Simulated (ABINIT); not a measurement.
## MgO (Fm-3m): G0W0 in ABINIT against the wavefunction cutoff in GW

Aim: move the wavefunction cutoff in GW of a G0W0 run on MgO (Fm-3m) over a wide range.

Calculated with ABINIT 10.8.3; PBE and many-body steps on it, plane waves.

## (1) The starting structure

It takes space group Fm-3m (No. 225, cubic). The conventional cell has a = 4.194 Å, b = 4.194 Å, c = 4.194 Å, α = 90.00°, β = 90.00°, γ = 90.00°. Nearest to Mg lie 6 O at 2.10 Å. Nearest to O lie 6 Mg at 2.10 Å. Farther neighbours and most contacts between anions are not listed.

The cell and positions are those that the Materials Project relaxed with its own functionals (PBE, PBE+U or r2SCAN), kept fixed.

## (2) Screening, 6×6×6 mesh, 92 bands, screening to 261.2 eV

This step: ABINIT 10.8.3; RPA screening on PBE, plane waves, norm-conserving pseudopotentials.

The RPA dielectric matrix is built and inverted for each q.

run.abi reads:

```
acell 3*1.0 Angstrom
rprim 
  -0.000000000000 2.097001392700 2.097001392700
  2.097001392700 0.000000000000 2.097001392700
  2.097001392700 2.097001392700 0.000000000000
ntypat 2
znucl 12 8
natom 2
typat 1 2
xred 
  0.000000000000 0.000000000000 0.000000000000
  0.500000000000 0.500000000000 0.500000000000
pp_dirpath "pseudos"
pseudos "Mg.upf, O.upf"
ecut 38
ngkpt 6 6 6
nshiftk 1
shiftk 0 0 0
kptopt 1
chksymbreak 0
istwfk *1
occopt 1
irdwfk 1
optdriver 3
nband 92
ecuteps 9.6
inclvkb 2
awtr 1
symchi 1
ecutwfn 11.4
indata_prefix "in"
outdata_prefix "out"
tmpdata_prefix "tmp"
```

Command:

```
OMP_NUM_THREADS=1 mpirun -n 8 abinit run.abi > log
```

Output:

```text
.Version 10.8.3 of ABINIT. v10.8.2 released Aug 2026.

 Symmetries : space group Fm -3 m (#225); Bravais cF (face-center cubic)
[... echo of the input left out ...]
== DATASET  1 ==================================================================
-   mpi_nproc: 8, omp_nthreads: 1 (-1 if OMP is not activated)

--- !DatasetInfo
iteration_state: {dtset: 1, }
dimensions: {natom: 2, nkpt: 16, mband: 92, nsppol: 1, nspinor: 1, nspden: 1, mpw: 259, }
cutoff_energies: {ecut:  11.4, pawecutdg:  -1.0, }
electrons: {nelect:   1.60000000E+01, charge:   0.00000000E+00, occopt:   1.00000000E+00, tsmear:   1.00000000E-02, }

 SCREENING: Calculation of the susceptibility and dielectric matrices

 Based on a program developped by R.W. Godby, V. Olevano, G. Onida, and L. Reining.
 Incorporated in ABINIT by V. Olevano, G.-M. Rignanese, and M. Torrent.
.Using double precision arithmetic ; gwpc =  8

[... cell and pseudopotentials left out ...]
--------------------------------------------------------------------------------

 ==== K-mesh for the wavefunctions ====
 Number of points in the irreducible wedge :    16
[... list of points left out ...]
 Together with 48 symmetry operations and time-reversal symmetry
 yields   216 points in the full Brillouin Zone.

 ==== Q-mesh for the screening function ====
 Number of points in the irreducible wedge :    16
[... list of points left out ...]
 Together with 48 symmetry operations and time-reversal symmetry
 yields   216 points in the full Brillouin Zone.

 setmesh: FFT mesh size selected  =    15x   15x   15
          total number of points  =         3375

 vcoul_init : cutoff-mode = AUXILIARY_FUNCTION
 q-points for optical limit:   1
     1)      0.000010    0.000020    0.000030

- screening: taking advantage of time-reversal symmetry
- Maximum band index for partially occupied states nbvw = 8
- Remaining bands to be divided among processors   nbcw = 84
- Number of bands treated by each node ~10

 Number of electrons calculated from density =   15.5007; Expected =   16.0000
 average of density, n =  0.124546
 r_s =    1.2422
 omega_plasma =   34.0424 [eV]

 calculating chi0 at frequencies [eV] :
  1    0.000000E+00    0.000000E+00
  2    0.000000E+00    3.404242E+01

--------------------------------------------------------------------------------
  q-point number  1        q = ( 0.000000, 0.000000, 0.000000) [r.l.u.]
--------------------------------------------------------------------------------
[... chi0 elements left out ...]
 For q-point:  0.000010 0.000020 0.000030
  dielectric constant =   3.1714
  dielectric constant without local fields =   3.3976

  Average fulfillment of the sum rule on Im[epsilon] for q-point    1 :     71.18  [%]
[... wings left out ...]
  q-point number  2        q = ( 0.166667, 0.000000, 0.000000) [r.l.u.]
--------------------------------------------------------------------------------
[... chi0 elements left out ...]
  Average fulfillment of the sum rule on Im[epsilon] for q-point    2 :    172.54  [%]

 [... 14 further q-points ...]
```

It took 7.4 s on 8 MPI ranks of Intel Xeon 6975P-C (Granite Rapids), shared host; peak memory 0.71 GiB; 57 s of CPU time.

Numbers from this step:

| Item | Value |
| --- | --- |
| ε∞ with local fields, on this mesh, along the program's q direction | 3.171 |
| the same without local fields | 3.398 |
| plasma frequency | 34.04 eV |
| plane waves in the screening matrix | 169 |

Local fields lower ε∞ by 7 %.

## (3) 11.4 Ha

This step: G0W0 on PBE, plane waves, norm-conserving pseudopotentials.

run.abi: that of step 2 with these lines changed.

```diff
@@ -23,8 +23,15 @@
 irdwfk 1
-optdriver 3
+optdriver 4
 nband 92
+gwcalctyp 0
+ecutsigx 11.4
+symsigma 1
+nkptgw 1
+kptgw 
+  0.0000000000 0.0000000000 0.0000000000
+bdgw 
+  6 12
 ecuteps 9.6
-inclvkb 2
-awtr 1
-symchi 1
+irdscr 1
+ppmodel 1
 ecutwfn 11.4
```

Output:

```text
.Version 10.8.3 of ABINIT. v10.8.2 released Aug 2026.

 Symmetries : space group Fm -3 m (#225); Bravais cF (face-center cubic)
[... echo of the input left out ...]
== DATASET  1 ==================================================================
-   mpi_nproc: 8, omp_nthreads: 1 (-1 if OMP is not activated)

--- !DatasetInfo
iteration_state: {dtset: 1, }
dimensions: {natom: 2, nkpt: 16, mband: 92, nsppol: 1, nspinor: 1, nspden: 1, mpw: 259, }
cutoff_energies: {ecut:  11.4, pawecutdg:  -1.0, }
electrons: {nelect:   1.60000000E+01, charge:   0.00000000E+00, occopt:   1.00000000E+00, tsmear:   1.00000000E-02, }

 SIGMA: Calculation of the GW corrections

 Based on a program developped by R.W. Godby, V. Olevano, G. Onida, and L. Reining.
 Incorporated in ABINIT by V. Olevano, G.-M. Rignanese, and M. Torrent.
.Using double precision arithmetic ; gwpc =  8

[... cell and pseudopotentials left out ...]
--------------------------------------------------------------------------------

 ==== K-mesh for the wavefunctions ====
 Number of points in the irreducible wedge :    16
[... list of points left out ...]
 Together with 48 symmetry operations and time-reversal symmetry
 yields   216 points in the full Brillouin Zone.

 ==== Q-mesh for screening function ====
 Number of points in the irreducible wedge :    16
[... list of points left out ...]
 Together with 48 symmetry operations and time-reversal symmetry
 yields   216 points in the full Brillouin Zone.

 vcoul_init : cutoff-mode = AUXILIARY_FUNCTION
 q-points for optical limit:   1
     1)      0.000010    0.000020    0.000030
 setmesh: FFT mesh size selected  =    18x   18x   18
          total number of points  =         5832

 Number of electrons calculated from density =   15.5007; Expected =   16.0000
 average of density, n =  0.124546
 r_s =    1.2422
 omega_plasma =   34.0424 [eV]

 === KS Band Gaps ===
  >>>> For spin  1
   Minimum direct gap =   4.8948 [eV], located at k-point      :   0.0000  0.0000  0.0000
   Fundamental gap    =   4.8948 [eV], Top of valence bands at :   0.0000  0.0000  0.0000
                                       Bottom of conduction at :   0.0000  0.0000  0.0000
 SIGMA fundamental parameters:
 PLASMON POLE MODEL  1
 number of plane-waves for SigmaX                  259
 number of plane-waves for SigmaC and W            169
 number of plane-waves for wavefunctions           259
 number of bands                                    92
 number of independent spin polarizations            1
 number of spinorial components                      1
 number of k-points in IBZ                          16
 number of q-points in IBZ                          16
 number of symmetry operations                      48
 number of k-points in BZ                          216
 number of q-points in BZ                          216
 number of frequencies for dSigma/dE                 9
 frequency step for dSigma/dE [eV]                0.25
 number of omega for Sigma on real axis              0
 max omega for Sigma on real axis  [eV]           0.00
 zcut for avoiding poles [eV]                     0.10

 EPSILON^-1 parameters (SCR file):
 dimension of the eps^-1 matrix on file            169
 dimension of the eps^-1 matrix used               169
 number of plane-waves for wavefunctions           259
 number of bands                                    92
 number of q-points in IBZ                          16
 number of frequencies                               2
 number of real frequencies                          1
 number of imag frequencies                          1

 matrix elements of self-energy operator (all in [eV])

 Perturbative Calculation

--- !SelfEnergy_ee
iteration_state: {dtset: 1, }
kpoint     : [   0.000,    0.000,    0.000, ]
spin       : 1
KS_gap     :    4.895
QP_gap     :    7.095
Delta_QP_KS:    2.201
data: !SigmaeeData |
     Band     E0 <VxcDFT>   SigX SigC(E0)      Z dSigC/dE  Sig(E)    E-E0       E
        6   4.841 -19.590 -24.509   3.770   0.817  -0.224 -20.529  -0.939   3.902
        7   4.841 -19.590 -24.509   3.770   0.817  -0.224 -20.529  -0.939   3.902
        8   4.841 -19.590 -24.509   3.770   0.817  -0.224 -20.529  -0.939   3.902
        9   9.736 -13.376  -8.384  -3.521   0.858  -0.166 -12.114   1.262  10.998
       10  20.877  -9.865  -3.723  -4.648   0.864  -0.158  -8.575   1.290  22.167
       11  20.877  -9.865  -3.723  -4.648   0.864  -0.158  -8.575   1.290  22.167
       12  20.877  -9.865  -3.723  -4.648   0.864  -0.158  -8.575   1.290  22.167

== END DATASET(S) ==============================================================
================================================================================

 -outvars: echo values of variables after computation  --------
           etotal      0.0000000000E+00
            nband          92
             nkpt          16
          spgroup         225
 [... the other variables as echoed above ...]

 Calculation completed.
```

It took 2.6 s on 8 MPI ranks; peak memory 0.11 GiB; 19 s of CPU time.

Numbers from this step:

- G0W0 gap on the points computed: 7.096 eV
- starting gap on the mesh: 4.895 eV
- k of the valence top: 0, 0, 0
- k of the conduction bottom: 0, 0, 0
- Z at the valence top: 0.817
- Z at the conduction bottom: 0.858
- least direct G0W0 gap on the computed points: 7.096 eV

## (4) Screening, 6×6×6 mesh, 92 bands, screening to 261.2 eV

This step: RPA screening on PBE, plane waves, norm-conserving pseudopotentials.

run.abi: that of step 3 with these lines changed.

```diff
@@ -23,16 +23,9 @@
 irdwfk 1
-optdriver 4
+optdriver 3
 nband 92
-gwcalctyp 0
-ecutsigx 11.4
-symsigma 1
-nkptgw 1
-kptgw 
-  0.0000000000 0.0000000000 0.0000000000
-bdgw 
-  6 12
 ecuteps 9.6
-irdscr 1
-ppmodel 1
-ecutwfn 11.4
+inclvkb 2
+awtr 1
+symchi 1
+ecutwfn 19
 indata_prefix "in"
```

Output:

```text
.Version 10.8.3 of ABINIT. v10.8.2 released Aug 2026.

 Symmetries : space group Fm -3 m (#225); Bravais cF (face-center cubic)
[... echo of the input left out ...]
== DATASET  1 ==================================================================
-   mpi_nproc: 8, omp_nthreads: 1 (-1 if OMP is not activated)

--- !DatasetInfo
iteration_state: {dtset: 1, }
dimensions: {natom: 2, nkpt: 16, mband: 92, nsppol: 1, nspinor: 1, nspden: 1, mpw: 531, }
cutoff_energies: {ecut:  19.0, pawecutdg:  -1.0, }
electrons: {nelect:   1.60000000E+01, charge:   0.00000000E+00, occopt:   1.00000000E+00, tsmear:   1.00000000E-02, }

 SCREENING: Calculation of the susceptibility and dielectric matrices

 Based on a program developped by R.W. Godby, V. Olevano, G. Onida, and L. Reining.
 Incorporated in ABINIT by V. Olevano, G.-M. Rignanese, and M. Torrent.
.Using double precision arithmetic ; gwpc =  8

[... cell and pseudopotentials left out ...]
--------------------------------------------------------------------------------

 ==== K-mesh for the wavefunctions ====
 Number of points in the irreducible wedge :    16
[... list of points left out ...]
 Together with 48 symmetry operations and time-reversal symmetry
 yields   216 points in the full Brillouin Zone.

 ==== Q-mesh for the screening function ====
 Number of points in the irreducible wedge :    16
[... list of points left out ...]
 Together with 48 symmetry operations and time-reversal symmetry
 yields   216 points in the full Brillouin Zone.

 setmesh: FFT mesh size selected  =    20x   20x   20
          total number of points  =         8000

 vcoul_init : cutoff-mode = AUXILIARY_FUNCTION
 q-points for optical limit:   1
     1)      0.000010    0.000020    0.000030

- screening: taking advantage of time-reversal symmetry
- Maximum band index for partially occupied states nbvw = 8
- Remaining bands to be divided among processors   nbcw = 84
- Number of bands treated by each node ~10

 Number of electrons calculated from density =   15.9481; Expected =   16.0000
 average of density, n =  0.128141
 r_s =    1.2305
 omega_plasma =   34.5302 [eV]

 calculating chi0 at frequencies [eV] :
  1    0.000000E+00    0.000000E+00
  2    0.000000E+00    3.453019E+01

--------------------------------------------------------------------------------
  q-point number  1        q = ( 0.000000, 0.000000, 0.000000) [r.l.u.]
--------------------------------------------------------------------------------
[... chi0 elements left out ...]
 For q-point:  0.000010 0.000020 0.000030
  dielectric constant =   3.0548
  dielectric constant without local fields =   3.2773

  Average fulfillment of the sum rule on Im[epsilon] for q-point    1 :     69.93  [%]
[... wings left out ...]
  q-point number  2        q = ( 0.166667, 0.000000, 0.000000) [r.l.u.]
--------------------------------------------------------------------------------
[... chi0 elements left out ...]
  Average fulfillment of the sum rule on Im[epsilon] for q-point    2 :     86.93  [%]

 [... 14 further q-points ...]
```

The job ended after 10 s (8 MPI ranks; peak memory 0.94 GiB; 81 s of CPU time).

Numbers from this step:

* ε∞ with local fields, on this mesh, along the program's q direction: 3.055
* the same without local fields: 3.277
* plasma frequency: 34.53 eV
* plane waves in the screening matrix: 169

## (5) 19 Ha

The self-energy is evaluated for the states that the input lists, and the levels follow from it, in one-shot runs by the linearised quasiparticle equation.

This step: G0W0 on PBE, plane waves, norm-conserving pseudopotentials.

run.abi: that of step 4 with these lines changed.

```diff
@@ -23,8 +23,15 @@
 irdwfk 1
-optdriver 3
+optdriver 4
 nband 92
+gwcalctyp 0
+ecutsigx 19
+symsigma 1
+nkptgw 1
+kptgw 
+  0.0000000000 0.0000000000 0.0000000000
+bdgw 
+  6 12
 ecuteps 9.6
-inclvkb 2
-awtr 1
-symchi 1
+irdscr 1
+ppmodel 1
 ecutwfn 19
```

Output:

```text
.Version 10.8.3 of ABINIT. v10.8.2 released Aug 2026.

 Symmetries : space group Fm -3 m (#225); Bravais cF (face-center cubic)
[... echo of the input left out ...]
== DATASET  1 ==================================================================
-   mpi_nproc: 8, omp_nthreads: 1 (-1 if OMP is not activated)

--- !DatasetInfo
iteration_state: {dtset: 1, }
dimensions: {natom: 2, nkpt: 16, mband: 92, nsppol: 1, nspinor: 1, nspden: 1, mpw: 531, }
cutoff_energies: {ecut:  19.0, pawecutdg:  -1.0, }
electrons: {nelect:   1.60000000E+01, charge:   0.00000000E+00, occopt:   1.00000000E+00, tsmear:   1.00000000E-02, }

 SIGMA: Calculation of the GW corrections

 Based on a program developped by R.W. Godby, V. Olevano, G. Onida, and L. Reining.
 Incorporated in ABINIT by V. Olevano, G.-M. Rignanese, and M. Torrent.
.Using double precision arithmetic ; gwpc =  8

[... cell and pseudopotentials left out ...]
--------------------------------------------------------------------------------

 ==== K-mesh for the wavefunctions ====
 Number of points in the irreducible wedge :    16
[... list of points left out ...]
 Together with 48 symmetry operations and time-reversal symmetry
 yields   216 points in the full Brillouin Zone.

 ==== Q-mesh for screening function ====
 Number of points in the irreducible wedge :    16
[... list of points left out ...]
 Together with 48 symmetry operations and time-reversal symmetry
 yields   216 points in the full Brillouin Zone.

 vcoul_init : cutoff-mode = AUXILIARY_FUNCTION
 q-points for optical limit:   1
     1)      0.000010    0.000020    0.000030
 setmesh: FFT mesh size selected  =    24x   24x   24
          total number of points  =        13824

 Number of electrons calculated from density =   15.9481; Expected =   16.0000
[...]
number of q-points in BZ                          216
 number of frequencies for dSigma/dE                 9
 frequency step for dSigma/dE [eV]                0.25
 number of omega for Sigma on real axis              0
 max omega for Sigma on real axis  [eV]           0.00
 zcut for avoiding poles [eV]                     0.10

 EPSILON^-1 parameters (SCR file):
 dimension of the eps^-1 matrix on file            169
 dimension of the eps^-1 matrix used               169
 number of plane-waves for wavefunctions           531
 number of bands                                    92
 number of q-points in IBZ                          16
 number of frequencies                               2
 number of real frequencies                          1
 number of imag frequencies                          1

 matrix elements of self-energy operator (all in [eV])

 Perturbative Calculation

--- !SelfEnergy_ee
iteration_state: {dtset: 1, }
kpoint     : [   0.000,    0.000,    0.000, ]
spin       : 1
KS_gap     :    4.895
QP_gap     :    7.193
Delta_QP_KS:    2.298
data: !SigmaeeData |
     Band     E0 <VxcDFT>   SigX SigC(E0)      Z dSigC/dE  Sig(E)    E-E0       E
        6   4.841 -20.124 -25.483   3.797   0.809  -0.235 -21.388  -1.264   3.576
        7   4.841 -20.124 -25.483   3.797   0.809  -0.235 -21.388  -1.264   3.576
        8   4.841 -20.124 -25.483   3.797   0.809  -0.235 -21.388  -1.264   3.576
        9   9.736 -13.563  -8.836  -3.519   0.855  -0.169 -12.530   1.033  10.769
       10  20.877  -9.714  -3.726  -4.630   0.863  -0.159  -8.542   1.172  22.049
       11  20.877  -9.714  -3.726  -4.630   0.863  -0.159  -8.542   1.172  22.049
       12  20.877  -9.714  -3.726  -4.630   0.863  -0.159  -8.542   1.172  22.049

== END DATASET(S) ==============================================================
================================================================================

 -outvars: echo values of variables after computation  --------
           etotal      0.0000000000E+00
            nband          92
             nkpt          16
          spgroup         225
 [... the other variables as echoed above ...]

 Calculation completed.
```

Elapsed: 2.7 s, on 8 MPI ranks; peak memory 0.12 GiB; 20 s of CPU time.

This step gave:

- G0W0 gap on the points computed: 7.193 eV
- starting gap on the mesh: 4.895 eV
- k of the valence top: 0, 0, 0
- k of the conduction bottom: 0, 0, 0
- Z at the valence top: 0.809
- Z at the conduction bottom: 0.855
- least direct G0W0 gap on the computed points: 7.193 eV

The gap on the mesh goes from 4.89 eV to 7.19 eV, a correction of +2.30 eV.

## (6) Screening, 6×6×6 mesh, 92 bands, screening to 261.2 eV

This step: RPA screening on PBE, plane waves, norm-conserving pseudopotentials.

run.abi: that of step 5 with these lines changed.

```diff
@@ -23,16 +23,9 @@
 irdwfk 1
-optdriver 4
+optdriver 3
 nband 92
-gwcalctyp 0
-ecutsigx 19
-symsigma 1
-nkptgw 1
-kptgw 
-  0.0000000000 0.0000000000 0.0000000000
-bdgw 
-  6 12
 ecuteps 9.6
-irdscr 1
-ppmodel 1
-ecutwfn 19
+inclvkb 2
+awtr 1
+symchi 1
+ecutwfn 28.5
 indata_prefix "in"
```

Output:

```text
.Version 10.8.3 of ABINIT. v10.8.2 released Aug 2026.

 Symmetries : space group Fm -3 m (#225); Bravais cF (face-center cubic)
[... echo of the input left out ...]
== DATASET  1 ==================================================================
-   mpi_nproc: 8, omp_nthreads: 1 (-1 if OMP is not activated)

--- !DatasetInfo
iteration_state: {dtset: 1, }
dimensions: {natom: 2, nkpt: 16, mband: 92, nsppol: 1, nspinor: 1, nspden: 1, mpw: 934, }
cutoff_energies: {ecut:  28.5, pawecutdg:  -1.0, }
[...]
--------------------------------------------------------------------------------
[... chi0 elements left out ...]
 For q-point:  0.000010 0.000020 0.000030
  dielectric constant =   3.0191
  dielectric constant without local fields =   3.2392

  Average fulfillment of the sum rule on Im[epsilon] for q-point    1 :     70.58  [%]
[... wings left out ...]
  q-point number  2        q = ( 0.166667, 0.000000, 0.000000) [r.l.u.]
--------------------------------------------------------------------------------
[... chi0 elements left out ...]
  Average fulfillment of the sum rule on Im[epsilon] for q-point    2 :     85.61  [%]

 [... 14 further q-points ...]
```

Elapsed: 27 s, on 8 MPI ranks; peak memory 1.2 GiB; 3.6 min of CPU time.

Numbers from this step:

| Property | Result |
| --- | --- |
| ε∞ with local fields, on this mesh, along the program's q direction | 3.019 |
| the same without local fields | 3.239 |
| plasma frequency | 34.58 eV |
| plane waves in the screening matrix | 169 |

(Part 1 of 2 ends here.)

[Paths, hosts, dates, memory and timing lines, banners, echoed tables and standing remarks are left out of the program output.]

[Logs are printed without paths, hosts, clocks, repeated set-up lines and the standing remarks that a program may print on its own settings, such as how far it seeks lower states.]

[Runs of the session that timed out or met a known fault of the program may be left out.]

[Hosts, paths, dates, database ids (printed as entryN), source tags and the programs' standing remarks are cut or masked in the printed files.]

[G0W0 gaps are taken among the corrected bands and points alone; a level outside them can change the order at an edge.]

[Where the unnamed code stands beside ABINIT at settings called matched, ABINIT's density can come from a denser mesh and the files from another edition; pairs whose starting gaps differed by over 0.03 eV were left out, so agreement reads better than it is.]
